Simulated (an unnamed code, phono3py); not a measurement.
**Scattering channels in RbCl (Fm-3m), one at a time**

Aim: with force constants in hand, see how mesh, solver, isotopes and boundaries change the conductivity of RbCl.

Measurements to reproduce:
- thermal conductivity 2.8 W/m/K near room temperature (given in “Combining the AFLOW GIBBS and Elastic Libraries to efficiently and robustly screen thermo-mechanical properties of solids”, 2017, arXiv:1611.05714)

Program: phono3py 4.10.0. Level of theory: DFT LDA, scalar-relativistic, plane waves, PAW; phono3py on the unnamed code's force constants. Results are calculated unless marked as measured.

The database entry behind the starting cell differs from later determinations by our own check (about 0.5 % short), so it need not match the best structure at ambient conditions.

## 1. The starting structure

The structure is cubic, space group Fm-3m (No. 225). Conventional cell: a = 6.377 Å, b = 6.377 Å, c = 6.377 Å, α = 90.00°, β = 90.00°, γ = 90.00°. Rb has 6 Cl at 3.19 Å nearest. Nearest to Cl lie 6 Rb at 3.19 Å. Farther neighbours and most contacts between anions are not listed.

## 2. Relaxation-time solution

The base run: each mode relaxes on its own with natural isotopes, and rates are split into normal and umklapp parts.

phono3py.yaml reads:

```yaml
phono3py:
  version: "4.10.0"
  frequency_unit_conversion_factor: 15.633302
  symmetry_tolerance: 1.00000e-05

physical_unit:
  atomic_mass: "AMU"
  length: "angstrom"

space_group:
  type: "Fm-3m"
  number: 225
  Hall_symbol: "-F 4 2 3"

primitive_matrix:
- [  1.000000000000000,  0.000000000000000,  0.000000000000000 ]
- [  0.000000000000000,  1.000000000000000,  0.000000000000000 ]
- [  0.000000000000000,  0.000000000000000,  1.000000000000000 ]

supercell_matrix:
- [   3,   0,   0 ]
- [   0,   3,   0 ]
- [   0,   0,   3 ]

# [primitive_cell block left out]
unit_cell:
  lattice:
  - [     0.000000000000000,     3.188540650900000,     3.188540650900000 ] # a
  - [     3.188540650900000,     0.000000000000000,     3.188540650900000 ] # b
  - [     3.188540650900000,     3.188540650900000,     0.000000000000000 ] # c
  points:
  - symbol: Rb # 1
    coordinates: [  0.000000000000000,  0.000000000000000,  0.000000000000000 ]
    mass: 85.467800
    reduced_to: 1
  - symbol: Cl # 2
    coordinates: [  0.500000000000000,  0.500000000000000,  0.500000000000000 ]
    mass: 35.450000
    reduced_to: 2

# [supercell block left out]
phonon_supercell_matrix:
- [   6,   0,   0 ]
- [   0,   6,   0 ]
- [   0,   0,   6 ]

# [phonon_primitive_cell block left out]
# [phonon_supercell block left out]
nac:
  born_effective_charge:
  - # 1 (Rb)
    - [  1.157822255154862,  0.000000000000000,  0.000000000000000 ]
    - [  0.000000000000000,  1.157822255154862,  0.000000000000000 ]
    - [  0.000000000000000,  0.000000000000000,  1.157822255154862 ]
  - # 2 (Cl)
    - [ -1.157822255154862,  0.000000000000000,  0.000000000000000 ]
    - [  0.000000000000000, -1.157822255154862,  0.000000000000000 ]
    - [  0.000000000000000,  0.000000000000000, -1.157822255154862 ]
  dielectric_constant:
    - [  2.518556897856578,  0.000000000000000,  0.000000000000000 ]
    - [  0.000000000000000,  2.518556897856579,  0.000000000000000 ]
    - [  0.000000000000000,  0.000000000000000,  2.518556897856579 ]
  unit_conversion_factor: 14.399645
```

The run is started by

```bash
$ phono3py phono3py.yaml --mesh 17 17 17 --br --isotope --nu --ts 100 150 200 300 400 500
```

The log of the run:

```text
Rust backend (phonors) using rayon (16 threads).
Running in phono3py.load mode.
Spglib version 2.8.0
----------------------------- General settings -----------------------------
Run mode: conductivity-RTA
HDF5 data compression filter: gzip
Crystal structure was read from "phono3py.yaml".
Supercell (dim): [3 3 3]
Phonon supercell (dim-fc2): [6 6 6]
Primitive matrix:
  [1. 0. 0.]
  [0. 1. 0.]
  [0. 0. 1.]
Spacegroup: Fm-3m (225)
Use -v option to watch primitive cell, unit cell, and supercell structures.
NAC parameters were read from "phono3py.yaml".
fc3 was read from "fc3.hdf5".
fc2 was read from "fc2.hdf5".
----------------------------- Force constants ------------------------------
Max drift of fc3: -0.00000000 (yyy) -0.00000000 (yyy) -0.00000000 (yyy)
Max drift of fc2: -0.00000000 (zz) -0.00000000 (zz)
--------------------------- Calculation settings ---------------------------
Non-analytical term correction (NAC): True
NAC unit conversion factor:  14.39964
BZ integration: Tetrahedron-method
Temperature:  100.0  150.0  200.0  300.0  400.0 ... 500.0
Cutoff frequency: 0.01
Mesh sampling: [ 17 17 17 ]
Generating grid system ... [ 17 17 17 ]
fc3-r2q-transformation over three atoms: True
--------------------------- Phonon calculations ----------------------------
Use NAC by Gonze et al. (no real space sum in current implementation)
  PRB 50, 13035(R) (1994), PRB 55, 10355 (1997)
  G-cutoff distance: 1.03, Number of G-points: 307, Lambda: 0.17
Running harmonic phonon calculations...
-------------------- Lattice thermal conductivity (RTA) --------------------
Running heat capacity calculations...
Running velocity calculations...
Running isotope scattering calculations with tetrahedron method...
======================= Grid point 0 (1/165) =======================
q-point: ( 0.00  0.00  0.00)
Boundary mean free path (millimeter): 1000.000
Mass variance parameters: 1.10e-04 5.83e-04
Number of triplets: 165
Frequency     group velocity (x, y, z)     |gv|
  -0.000   (   0.000    0.000    0.000)    0.000
  -0.000   (   0.000    0.000    0.000)    0.000
   0.000   (   0.000    0.000    0.000)    0.000
   3.951   (   0.000    0.000    0.000)    0.000
   3.951   (   0.000    0.000    0.000)    0.000
   3.951   (   0.000    0.000    0.000)    0.000
======================= Grid point 1 (2/165) =======================
q-point: ( 0.06  0.00  0.00)
Boundary mean free path (millimeter): 1000.000
Mass variance parameters: 1.10e-04 5.83e-04
Number of triplets: 489
Frequency     group velocity (x, y, z)     |gv|
   0.377   ( -13.537   13.537   13.537)   23.447
   0.377   ( -13.537   13.537   13.537)   23.447
   0.484   ( -17.396   17.396   17.396)   30.131
   3.943   (   0.551   -0.551   -0.551)    0.954
   3.943   (   0.551   -0.551   -0.551)    0.954
   5.466   (   1.443   -1.443   -1.443)    2.499
[162 grid points left out]
======================= Grid point 1322 (165/165) =======================
q-point: ( 0.71  0.47  0.24)
Boundary mean free path (millimeter): 1000.000
Mass variance parameters: 1.10e-04 5.83e-04
Number of triplets: 1305
Frequency     group velocity (x, y, z)     |gv|
   1.763   (  -0.000   10.382    1.185)   10.450
   1.887   (   0.000   -9.513   -5.423)   10.950
   2.501   (  -0.000    4.929   -1.491)    5.150
   3.852   (   0.000   -1.690    0.764)    1.855
   4.124   (  -0.000    1.582    0.205)    1.595
   4.140   (   0.000   -1.402   -0.224)    1.420
=================== End of collection of collisions ===================
----------- Thermal conductivity (W/m-k) with tetrahedron method -----------
#  T(K)        xx         yy         zz         yz         xz         xy
  100.0      15.860     15.860     15.860      0.000      0.000     -0.000
  150.0      10.138     10.138     10.138      0.000      0.000     -0.000
  200.0       7.503      7.503      7.503      0.000      0.000     -0.000
  300.0       4.963      4.963      4.963      0.000      0.000     -0.000
  400.0       3.716      3.716      3.716      0.000      0.000     -0.000
  500.0       2.972      2.972      2.972      0.000      0.000     -0.000

Thermal conductivity related properties were written into
"kappa-m171717.hdf5".
Summary of calculation was written in "phono3py.yaml".
```

Run time: 9.6 s. Hardware: 16 threads of Arm Neoverse V2, shared host; peak memory 0.22 GiB; 94 s of CPU time.

This step gave:

```
κ at 300 K                                       : 4.963 W/m/K
κ xx, yy, zz at 300 K                            : 4.963, 4.963, 4.963 W/m/K
normal share of three-phonon scattering at 300 K : 0.569
```

W/m/K. Kappa, by row:

| T (K) | xx | yy | zz | yz | xz | xy |
| --- | --- | --- | --- | --- | --- | --- |
| 100 | 15.86 | 15.86 | 15.86 | 0 | 0 | 0 |
| 150 | 10.14 | 10.14 | 10.14 | 0 | 0 | 0 |
| 200 | 7.503 | 7.503 | 7.503 | 0 | 0 | 0 |
| 300 | 4.963 | 4.963 | 4.963 | 0 | 0 | 0 |
| 400 | 3.716 | 3.716 | 3.716 | 0 | 0 | 0 |
| 500 | 2.972 | 2.972 | 2.972 | 0 | 0 | 0 |

Lattice thermal conductivity, xx against temperature:

| temperature (K) | lattice thermal conductivity, xx (W/m/K) |
| --- | --- |
| 100 | 15.9 |
| 150 | 10.1 |
| 200 | 7.50 |
| 300 | 4.96 |
| 400 | 3.72 |
| 500 | 2.97 |

Table of mean scattering rate at 300 K by frequency:

| frequency (THz) | normal (1/ps) | umklapp (1/ps) |
| --- | --- | --- |
| 0.11 | - | - |
| 0.34 | 0.0221 | 0.00168 |
| 0.57 | 0.0387 | 0.00757 |
| 0.80 | 0.0689 | 0.015 |
| 1.03 | 0.0629 | 0.0174 |
| 1.25 | 0.0632 | 0.025 |
| 1.48 | 0.0667 | 0.0414 |
| 1.71 | 0.068 | 0.0644 |
| 1.94 | 0.0728 | 0.0994 |
| 2.17 | 0.0977 | 0.101 |
| 2.39 | 0.122 | 0.114 |
| 2.62 | 0.153 | 0.116 |
| 2.85 | 0.19 | 0.12 |
| 3.08 | 0.245 | 0.213 |
| 3.31 | 0.38 | 0.271 |
| 3.53 | 0.383 | 0.135 |
| 3.76 | 0.284 | 0.144 |
| 3.99 | 0.201 | 0.149 |
| 4.22 | 0.187 | 0.187 |
| 4.45 | 0.337 | 0.196 |
| 4.67 | 0.604 | 0.176 |
| 4.90 | 1.1 | 0.204 |
| 5.13 | 1.93 | 0.324 |
| 5.36 | 3.66 | 0.314 |

The base value at 300 K is 4.96 W/(m K).

The lattice thermal conductivity, xx is 4.96 W/m/K at 300 K, going as T^-1.0 above 200 K.

## 3. Two programs, one set of constants

This step: DFT LDA, scalar-relativistic, plane waves, PAW (unnamed code).

The unnamed code's figure includes its coherence part. Comparison, by row:

| T (K) | unnamed-code RTA (W/m/K) | phono3py RTA (W/m/K) | difference (%) |
| --- | --- | --- | --- |
| 100 | 15.95 | 15.86 | -0.56 |
| 150 | 10.21 | 10.14 | -0.69 |
| 200 | 7.565 | 7.503 | -0.82 |
| 300 | 5.024 | 4.963 | -1.21 |
| 400 | 3.781 | 3.716 | -1.72 |
| 500 | 3.041 | 2.972 | -2.27 |

## 4. Without isotopes, third order supercell 3×3×3, supercell 6×6×6

Leaving out the isotope term shows how much the natural mass disorder scatters.

This step: DFT LDA, scalar-relativistic, plane waves, PAW; phono3py on the unnamed code's force constants (phono3py 4.10.0).

phono3py.yaml is that of step 2.

The run is started by

```bash
$ phono3py phono3py.yaml --mesh 17 17 17 --br --ts 100 150 200 300 400 500
```

The log of the run:

```text
[banner, memory and clock lines left out]
Rust backend (phonors) using rayon (16 threads).
Running in phono3py.load mode.
Spglib version 2.8.0
----------------------------- General settings -----------------------------
Run mode: conductivity-RTA
HDF5 data compression filter: gzip
Crystal structure was read from "phono3py.yaml".
Supercell (dim): [3 3 3]
Phonon supercell (dim-fc2): [6 6 6]
Primitive matrix:
  [1. 0. 0.]
  [0. 1. 0.]
  [0. 0. 1.]
Spacegroup: Fm-3m (225)
Use -v option to watch primitive cell, unit cell, and supercell structures.
NAC parameters were read from "phono3py.yaml".
fc3 was read from "fc3.hdf5".
fc2 was read from "fc2.hdf5".
----------------------------- Force constants ------------------------------
Max drift of fc3: -0.00000000 (yyy) -0.00000000 (yyy) -0.00000000 (yyy)
Max drift of fc2: -0.00000000 (zz) -0.00000000 (zz)
--------------------------- Calculation settings ---------------------------
Non-analytical term correction (NAC): True
NAC unit conversion factor:  14.39964
BZ integration: Tetrahedron-method
Temperature:  100.0  150.0  200.0  300.0  400.0 ... 500.0
Cutoff frequency: 0.01
Mesh sampling: [ 17 17 17 ]
Generating grid system ... [ 17 17 17 ]
fc3-r2q-transformation over three atoms: True
--------------------------- Phonon calculations ----------------------------
  PRB 50, 13035(R) (1994), PRB 55, 10355 (1997)
  G-cutoff distance: 1.03, Number of G-points: 307, Lambda: 0.17
Running harmonic phonon calculations...
-------------------- Lattice thermal conductivity (RTA) --------------------
Running heat capacity calculations...
Running velocity calculations...
======================= Grid point 0 (1/165) =======================
q-point: ( 0.00  0.00  0.00)
Boundary mean free path (millimeter): 1000.000
Number of triplets: 165
Frequency     group velocity (x, y, z)     |gv|
  -0.000   (   0.000    0.000    0.000)    0.000
  -0.000   (   0.000    0.000    0.000)    0.000
   0.000   (   0.000    0.000    0.000)    0.000
   3.951   (   0.000    0.000    0.000)    0.000
   3.951   (   0.000    0.000    0.000)    0.000
   3.951   (   0.000    0.000    0.000)    0.000
======================= Grid point 1 (2/165) =======================
q-point: ( 0.06  0.00  0.00)
Boundary mean free path (millimeter): 1000.000
Number of triplets: 489
Frequency     group velocity (x, y, z)     |gv|
   0.377   ( -13.537   13.537   13.537)   23.447
   0.377   ( -13.537   13.537   13.537)   23.447
   0.484   ( -17.396   17.396   17.396)   30.131
   3.943   (   0.551   -0.551   -0.551)    0.954
   3.943   (   0.551   -0.551   -0.551)    0.954
   5.466   (   1.443   -1.443   -1.443)    2.499
[162 grid points left out]
======================= Grid point 1322 (165/165) =======================
q-point: ( 0.71  0.47  0.24)
Boundary mean free path (millimeter): 1000.000
Number of triplets: 1305
Frequency     group velocity (x, y, z)     |gv|
   1.763   (  -0.000   10.382    1.185)   10.450
   1.887   (   0.000   -9.513   -5.423)   10.950
   2.501   (  -0.000    4.929   -1.491)    5.150
   3.852   (   0.000   -1.690    0.764)    1.855
   4.124   (  -0.000    1.582    0.205)    1.595
   4.140   (   0.000   -1.402   -0.224)    1.420
=================== End of collection of collisions ===================
----------- Thermal conductivity (W/m-k) with tetrahedron method -----------
#  T(K)        xx         yy         zz         yz         xz         xy
  100.0      16.451     16.451     16.451      0.000      0.000     -0.000
  150.0      10.396     10.396     10.396      0.000      0.000     -0.000
  200.0       7.649      7.649      7.649      0.000      0.000     -0.000
  300.0       5.030      5.030      5.030      0.000      0.000     -0.000
  400.0       3.754      3.754      3.754      0.000      0.000     -0.000
  500.0       2.997      2.997      2.997      0.000      0.000     -0.000

Thermal conductivity related properties were written into
"kappa-m171717.hdf5".
Summary of calculation was written in "phono3py.yaml".
```

Wall time 8.5 s (16 threads); peak memory 0.22 GiB.

This step gave:

```
κ at 300 K            : 5.03 W/m/K
κ xx, yy, zz at 300 K : 5.03, 5.03, 5.03 W/m/K
```

W/m/K. Kappa, by row:

| T (K) | xx | yy | zz | yz | xz | xy |
| --- | --- | --- | --- | --- | --- | --- |
| 100 | 16.45 | 16.45 | 16.45 | 0 | 0 | 0 |
| 150 | 10.4 | 10.4 | 10.4 | 0 | 0 | 0 |
| 200 | 7.649 | 7.649 | 7.649 | 0 | 0 | 0 |
| 300 | 5.03 | 5.03 | 5.03 | 0 | 0 | 0 |
| 400 | 3.754 | 3.754 | 3.754 | 0 | 0 | 0 |
| 500 | 2.997 | 2.997 | 2.997 | 0 | 0 | 0 |

κ at 300 K goes from 4.96 in the base run to 5.03 W/(m K).

## 5. Another q-mesh, third order supercell 3×3×3, supercell 6×6×6

The q-mesh of the transport sums changes, with the same scattering terms.

phono3py.yaml is that of step 4.

The run is started by

```bash
$ phono3py phono3py.yaml --mesh 3 3 3 --br --isotope --ts 100 300
```

The log of the run:

```text
[banner, memory and clock lines left out]
Rust backend (phonors) using rayon (16 threads).
Running in phono3py.load mode.
Spglib version 2.8.0
----------------------------- General settings -----------------------------
Run mode: conductivity-RTA
HDF5 data compression filter: gzip
Crystal structure was read from "phono3py.yaml".
Supercell (dim): [3 3 3]
Phonon supercell (dim-fc2): [6 6 6]
Primitive matrix:
  [1. 0. 0.]
  [0. 1. 0.]
  [0. 0. 1.]
Spacegroup: Fm-3m (225)
Use -v option to watch primitive cell, unit cell, and supercell structures.
NAC parameters were read from "phono3py.yaml".
fc3 was read from "fc3.hdf5".
fc2 was read from "fc2.hdf5".
----------------------------- Force constants ------------------------------
Max drift of fc3: -0.00000000 (yyy) -0.00000000 (yyy) -0.00000000 (yyy)
Max drift of fc2: -0.00000000 (zz) -0.00000000 (zz)
--------------------------- Calculation settings ---------------------------
Non-analytical term correction (NAC): True
NAC unit conversion factor:  14.39964
BZ integration: Tetrahedron-method
Temperature:  100.0  300.0
Cutoff frequency: 0.01
Mesh sampling: [ 3 3 3 ]
Generating grid system ... [ 3 3 3 ]
fc3-r2q-transformation over three atoms: True
--------------------------- Phonon calculations ----------------------------
  PRB 50, 13035(R) (1994), PRB 55, 10355 (1997)
  G-cutoff distance: 1.03, Number of G-points: 307, Lambda: 0.17
Running harmonic phonon calculations...
-------------------- Lattice thermal conductivity (RTA) --------------------
Running heat capacity calculations...
Running velocity calculations...
Running isotope scattering calculations with tetrahedron method...
======================= Grid point 0 (1/4) =======================
q-point: ( 0.00  0.00  0.00)
Boundary mean free path (millimeter): 1000.000
Mass variance parameters: 1.10e-04 5.83e-04
Number of triplets: 4
Frequency     group velocity (x, y, z)     |gv|
  -0.000   (   0.000    0.000    0.000)    0.000
  -0.000   (   0.000    0.000    0.000)    0.000
   0.000   (   0.000    0.000    0.000)    0.000
   3.951   (   0.000    0.000    0.000)    0.000
   3.951   (   0.000    0.000    0.000)    0.000
   3.951   (   0.000    0.000    0.000)    0.000
======================= Grid point 1 (2/4) =======================
q-point: ( 0.33  0.00  0.00)
Boundary mean free path (millimeter): 1000.000
Mass variance parameters: 1.10e-04 5.83e-04
Number of triplets: 6
Frequency     group velocity (x, y, z)     |gv|
   1.879   (  -8.436    8.436    8.436)   14.612
   1.879   (  -8.436    8.436    8.436)   14.612
   2.562   ( -13.707   13.707   13.707)   23.741
   3.736   (   2.430   -2.430   -2.430)    4.209
   3.736   (   2.430   -2.430   -2.430)    4.209
   4.908   (   6.795   -6.795   -6.795)   11.769
======================= Grid point 4 (3/4) =======================
q-point: ( 0.33  0.33  0.00)
Boundary mean free path (millimeter): 1000.000
Mass variance parameters: 1.10e-04 5.83e-04
Number of triplets: 6
Frequency     group velocity (x, y, z)     |gv|
   1.030   (  -0.000    0.000    5.424)    5.424
   1.030   (  -0.000    0.000    5.424)    5.424
   2.855   (   0.000   -0.000   -6.268)    6.268
   4.029   (  -0.000    0.000    0.685)    0.685
   4.029   (  -0.000    0.000    0.685)    0.685
   4.167   (   0.000   -0.000   -5.396)    5.396
======================= Grid point 5 (4/4) =======================
q-point: (-0.33  0.33  0.00)
Boundary mean free path (millimeter): 1000.000
Mass variance parameters: 1.10e-04 5.83e-04
Number of triplets: 8
Frequency     group velocity (x, y, z)     |gv|
   1.856   (   6.841   -6.841    0.000)    9.675
   2.020   (  -8.811    8.811    0.000)   12.460
   2.664   ( -13.121   13.121    0.000)   18.556
   3.759   (   4.503   -4.503    0.000)    6.368
   4.139   (   1.012   -1.012    0.000)    1.431
   4.154   (  -1.303    1.303    0.000)    1.843
=================== End of collection of collisions ===================
----------- Thermal conductivity (W/m-k) with tetrahedron method -----------
#  T(K)        xx         yy         zz         yz         xz         xy
  100.0       9.135      9.135      9.135     -0.000      0.000     -0.000
  300.0       3.133      3.133      3.133     -0.000      0.000     -0.000

Thermal conductivity related properties were written into
"kappa-m333.hdf5".
Summary of calculation was written in "phono3py.yaml".
```

Elapsed: 2.8 s, on 16 threads; peak memory 0.22 GiB.

This step gave:

```yaml
kappa_at_300_k: 3.133 W/m/K
kappa_xx_yy_zz_at_300_k: 3.133, 3.133, 3.133 W/m/K
```

W/m/K. Kappa, by row:

| T (K) | xx | yy | zz | yz | xz | xy |
| --- | --- | --- | --- | --- | --- | --- |
| 100 | 9.135 | 9.135 | 9.135 | 0 | 0 | 0 |
| 300 | 3.133 | 3.133 | 3.133 | 0 | 0 | 0 |

This mesh is too coarse for the transport sums: κ at 300 K comes out at 3.13 against 4.96 W/(m K) in the base run.

## 6. Another q-mesh, third order supercell 3×3×3, supercell 6×6×6 (run 2)

The q-mesh of the transport sums changes, with the same scattering terms.

phono3py.yaml is that of step 5.

The run is started by

```bash
$ phono3py phono3py.yaml --mesh 5 5 5 --br --isotope --ts 100 300
```

The log of the run:

```text
[banner, memory and clock lines left out]
Rust backend (phonors) using rayon (16 threads).
Running in phono3py.load mode.
Spglib version 2.8.0
----------------------------- General settings -----------------------------
Run mode: conductivity-RTA
HDF5 data compression filter: gzip
Crystal structure was read from "phono3py.yaml".
Supercell (dim): [3 3 3]
Phonon supercell (dim-fc2): [6 6 6]
Primitive matrix:
  [1. 0. 0.]
  [0. 1. 0.]
  [0. 0. 1.]
Spacegroup: Fm-3m (225)
Use -v option to watch primitive cell, unit cell, and supercell structures.
[...]
Number of triplets: 39
Frequency     group velocity (x, y, z)     |gv|
[...]
4.098   (  -0.000    1.510    0.520)    1.597
   4.172   (   0.000   -1.345   -2.212)    2.589
=================== End of collection of collisions ===================
----------- Thermal conductivity (W/m-k) with tetrahedron method -----------
#  T(K)        xx         yy         zz         yz         xz         xy
  100.0      13.461     13.461     13.461      0.000     -0.000     -0.000
  300.0       4.437      4.437      4.437      0.000     -0.000     -0.000

Thermal conductivity related properties were written into
"kappa-m555.hdf5".
Summary of calculation was written in "phono3py.yaml".
```

Elapsed: 2.8 s, on 16 threads; peak memory 0.22 GiB; 3 s of CPU time.

W/m/K. Kappa, by row:

| T (K) | xx | yy | zz | yz | xz | xy |
| --- | --- | --- | --- | --- | --- | --- |
| 100 | 13.46 | 13.46 | 13.46 | 0 | 0 | 0 |
| 300 | 4.437 | 4.437 | 4.437 | 0 | 0 | 0 |

κ at 300 K goes from 4.96 in the base run to 4.44 W/(m K).

(Part 1 of 5 ends here.)

[Logs are printed without paths, hosts, clocks, repeated set-up lines and the standing remarks that a program may print on its own settings, such as how far it seeks lower states.]

[Hosts, paths, dates, database ids (printed as entryN), source tags and the programs' standing remarks are cut or masked in the printed files.]

[A step with changed settings may run another functional than the one named; its input shows which.]
